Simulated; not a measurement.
## G0W0 on several functionals: Al2ZnO4 (Gahnite)

How much of the starting functional survives in the G0W0 gap of Al2ZnO4 (Gahnite)?

Calculated with an electronic-structure code; G0W0 on several functionals, plane waves, PAW.

Report form: the programs' logs are mostly left out.

In doubt: masses and optical values from hybrid runs of this build are listed as unsure (steps 3, 4), which bears on the screening that GW takes from such a start.

## 1. Set-up

Symmetry: Fd-3m, No. 227, cubic system. The conventional cell has a = 8.085 Å, b = 8.085 Å, c = 8.085 Å, α = 90.00°, β = 90.00°, γ = 90.00°. Al has 6 O at 1.91 Å nearest. Nearest to Zn lie 4 O at 1.95 Å. Nearest to O lie 3 Al at 1.91 Å and 1 Zn at 1.95 Å. Farther neighbours and most contacts between anions are not listed.

The cell and positions come from the Crystallography Open Database and are kept as given unless a step says otherwise.

## 2. G0W0 on LDA

G0W0 replaces the xc potential by the self-energy, built once from these orbitals. Only a window of levels is corrected, while the sums run over the empty bands that the input names. This step takes PAW set soft_1 files.

This step: G0W0 on LDA, plane waves, PAW; PAW set soft_1.

File input.yaml:

```yaml
crystal:
  lattice:
    - [0.0, 4.0427, 4.0427]
    - [4.0427, 0.0, 4.0427]
    - [4.0427, 4.0427, 0.0]
  atoms:
    - { symbol: Al, position: [0.125, 0.125, 0.125] }
    - { symbol: Al, position: [0.625, 0.125, 0.125] }
    - { symbol: Al, position: [0.125, 0.125, 0.625] }
    - { symbol: Al, position: [0.125, 0.625, 0.125] }
    - { symbol: Zn, position: [0.75, 0.75, 0.75] }
    - { symbol: Zn, position: [0.5, 0.5, 0.5] }
    - { symbol: O, position: [0.8894, 0.8894, 0.8894] }
    - { symbol: O, position: [0.9182, 0.3606, 0.3606] }
    - { symbol: O, position: [0.8894, 0.8894, 0.3318] }
    - { symbol: O, position: [0.3606, 0.9182, 0.3606] }
    - { symbol: O, position: [0.3318, 0.8894, 0.8894] }
    - { symbol: O, position: [0.3606, 0.3606, 0.3606] }
    - { symbol: O, position: [0.8894, 0.3318, 0.8894] }
    - { symbol: O, position: [0.3606, 0.3606, 0.9182] }
kpoints:
  mp_grid: { grid: [4, 4, 4] }
hamiltonian:
  xc: lda
  pseudopotentials: { kind: paw, paw: { folder: soft_1 }, xc_functional: pbe }
scf:
  occupations: { method: fixed }
gw:
  n_empty_bands: 724
  ecut_chi: 180.0
  qp_bands: [v4, c4]
  qp_kpoints: band_edges
  screening: { model: contour_deformation }
```

The run is started by

```sh
$ dft run input.yaml --threads 3 --pin off --max-ram 92160MiB --backend cuda --events-out ev --progress --plain --runs-dir out --devices 1 --max-vram 13GiB
```

Elapsed: 36 s, on 1 × NVIDIA H100 80GB HBM3 (shared by 6 runs) with 3 threads of AMD EPYC 7R13 (Zen 3), shared host; peak memory 2.4 GiB; 58 s of CPU time.

Numbers from this step:

```
bands summed                                 : 766
RPA ε∞ on this mesh (eigenvalues)            : 3.363, 3.363, 3.363
plane waves in the screening matrix          : 725
q-points in the mesh                         : 64
G0W0 gap on the mesh                         : 6.590 eV
k of the valence top                         : 0, 0, 0
k of the conduction bottom                   : 0, 0, 0
starting gap on the mesh                     : 4.017 eV
Z at the valence top                         : 0.7904
Z at the conduction bottom                   : 0.8383
least direct G0W0 gap on the computed points : 6.590 eV
```

The gap on the mesh goes from 4.02 eV to 6.59 eV, a correction of +2.57 eV. Between the two edge states, bare exchange in place of the xc potential would open the gap by 11.00 eV, and correlation takes back 8.43 eV.

## 3. G0W0 on HSE06

One-shot GW remembers its start. Another functional's orbitals and levels show by how much.

This step: G0W0 on HSE06, plane waves, PAW; PAW set soft_1.

input.yaml: that of step 2 with these lines changed.

```diff
@@ -23,4 +23,4 @@
 hamiltonian:
-  xc: lda
-  pseudopotentials: { kind: paw, paw: { folder: soft_1 }, xc_functional: pbe }
+  xc: hse06
+  pseudopotentials: { kind: paw, paw: { folder: soft_1 } }
 scf:
```

The job ended after 2.1 min (1 × NVIDIA H100 80GB HBM3 (shared by 6 runs) with 3 threads; peak memory 2.7 GiB).

This step gave:

| Property | Result |
| --- | --- |
| bands summed | 766 |
| RPA ε∞ on this mesh (eigenvalues) | 2.793, 2.793, 2.793 |
| plane waves in the screening matrix | 725 |
| q-points in the mesh | 64 |
| G0W0 gap on the mesh | 7.363 eV |
| k of the valence top | 0, 0, 0 |
| k of the conduction bottom | 0, 0, 0 |
| starting gap on the mesh | 5.958 eV |
| Z at the valence top | 0.8225 |
| Z at the conduction bottom | 0.8657 |
| least direct G0W0 gap on the computed points | 7.363 eV |

Against the run with 4×4×4 mesh, 724 empty bands, screening to 180 eV, PAW set soft_1 files on LDA, the gap moves by +0.77 eV, while the start moved by +1.94 eV.

## 4. G0W0 on PBE0

This step: G0W0 on PBE0, plane waves, PAW; PAW set soft_1.

input.yaml: that of step 3 with these lines changed.

```diff
@@ -23,3 +23,3 @@
 hamiltonian:
-  xc: hse06
+  xc: pbe0
   pseudopotentials: { kind: paw, paw: { folder: soft_1 } }
```

Run time: 1.7 min. Hardware: 1 × NVIDIA H100 80GB HBM3 (shared by 6 runs) with 3 threads; peak memory 2.7 GiB.

This step gave:

```yaml
bands_summed: 766
rpa_eps_infinity_on_this_mesh_eigenvalues: 2.701, 2.701, 2.701
plane_waves_in_the_screening_matrix: 725
g0w0_gap_on_the_mesh: 7.567 eV
k_of_the_valence_top: 0, 0, 0
k_of_the_conduction_bottom: 0, 0, 0
starting_gap_on_the_mesh: 6.689 eV
least_direct_g0w0_gap_on_the_computed_points: 7.567 eV
```

Against the run with 4×4×4 mesh, 724 empty bands, screening to 180 eV, PAW set soft_1 files on HSE06, the gap moves by +0.20 eV, while the start moved by +0.73 eV.

## 5. The starts together

All on the 4×4×4 mesh with 724 empty bands and screening to 180 eV. Times are wall times on 1 × NVIDIA H100 80GB HBM3 (shared by 6 runs) with 3 threads of AMD EPYC 7R13 (Zen 3), shared host, good to a factor of about two.

| start | starting gap (eV) | shift (eV) | G0W0 gap (eV) | RPA ε∞ (harmonic mean) | Z (valence, conduction) | time |
| --- | --- | --- | --- | --- | --- | --- |
| LDA | 4.02 | +2.57 | 6.59 | 3.36 | 0.79, 0.84 | 36 s |
| HSE06 | 5.96 | +1.41 | 7.36 | 2.79 | 0.82, 0.87 | 2.1 min |
| PBE0 | 6.69 | +0.88 | 7.57 | 2.70 | 0.83, 0.87 | 1.7 min |

How the two edges are built up, in eV (the quasiparticle level is the starting level plus Σx plus Σc less Vxc):

| run | edge | start | Σx | Σc | Vxc | Z | QP |
| --- | --- | --- | --- | --- | --- | --- | --- |
| LDA | valence top | 7.10 | -30.86 | 4.59 | -24.98 | 0.79 | 5.82 |
| LDA | conduction bottom | 11.12 | -11.10 | -3.83 | -16.23 | 0.84 | 12.41 |
| HSE06 | valence top | 6.18 | -29.79 | 3.97 | -25.24 | 0.82 | 5.59 |
| HSE06 | conduction bottom | 12.13 | -10.30 | -3.62 | -14.74 | 0.87 | 12.95 |
| PBE0 | valence top | 5.78 | -29.78 | 3.85 | -25.62 | 0.83 | 5.47 |
| PBE0 | conduction bottom | 12.47 | -10.31 | -3.54 | -14.41 | 0.87 | 13.03 |

For a hybrid start, Vxc holds its share of exact exchange.

## 6. Outcome

```json
{
 "G0W0@LDA": "6.59 eV (start 4.02 eV)",
 "G0W0@HSE06": "7.36 eV (start 5.96 eV)",
 "G0W0@PBE0": "7.57 eV (start 6.69 eV)",
 "known limits": "not at the basis limit; d shell near the gap, gap tends to lie low"
}
```

What this shows: The starting gaps span 2.67 eV and the G0W0 gaps 0.98 eV. Between LDA and PBE0, 0.98 eV of the 2.67 eV survives, 37 %. PBE0 screens less than LDA (ε∞ 2.70 against 3.36). Of the 0.98 eV by which its G0W0 gap is higher, the correlation part gives +1.04 eV, and exchange with the one-particle terms, which follow the orbitals, −0.06 eV. The smallest correction, +0.88 eV, is on PBE0, the start nearest to reproducing itself. Bands and cutoff are finite, so the gap is not at the basis limit. The miss can reach some tenths of an eV and take either sign; the mesh is an error of its own. A d shell, filled or nearly so, lies near the gap. One-shot GW converges very slowly in bands there, not always from below, and on a semilocal start the gap tends to come out low; starts rich in exact exchange can overshoot instead.

[Paths, hosts, dates, memory and timing lines, banners, echoed tables and standing remarks are left out of the program output.]

[Logs are printed without paths, hosts, clocks, repeated set-up lines and the standing remarks that a program may print on its own settings, such as how far it seeks lower states.]

[Runs of the session that timed out or met a known fault of the program may be left out.]

[Cells called generated may have been cut or substituted from an entry of the Crystallography Open Database or the Materials Project.]

[Hosts, paths, dates, database ids (printed as entryN), source tags and the programs' standing remarks are cut or masked in the printed files.]
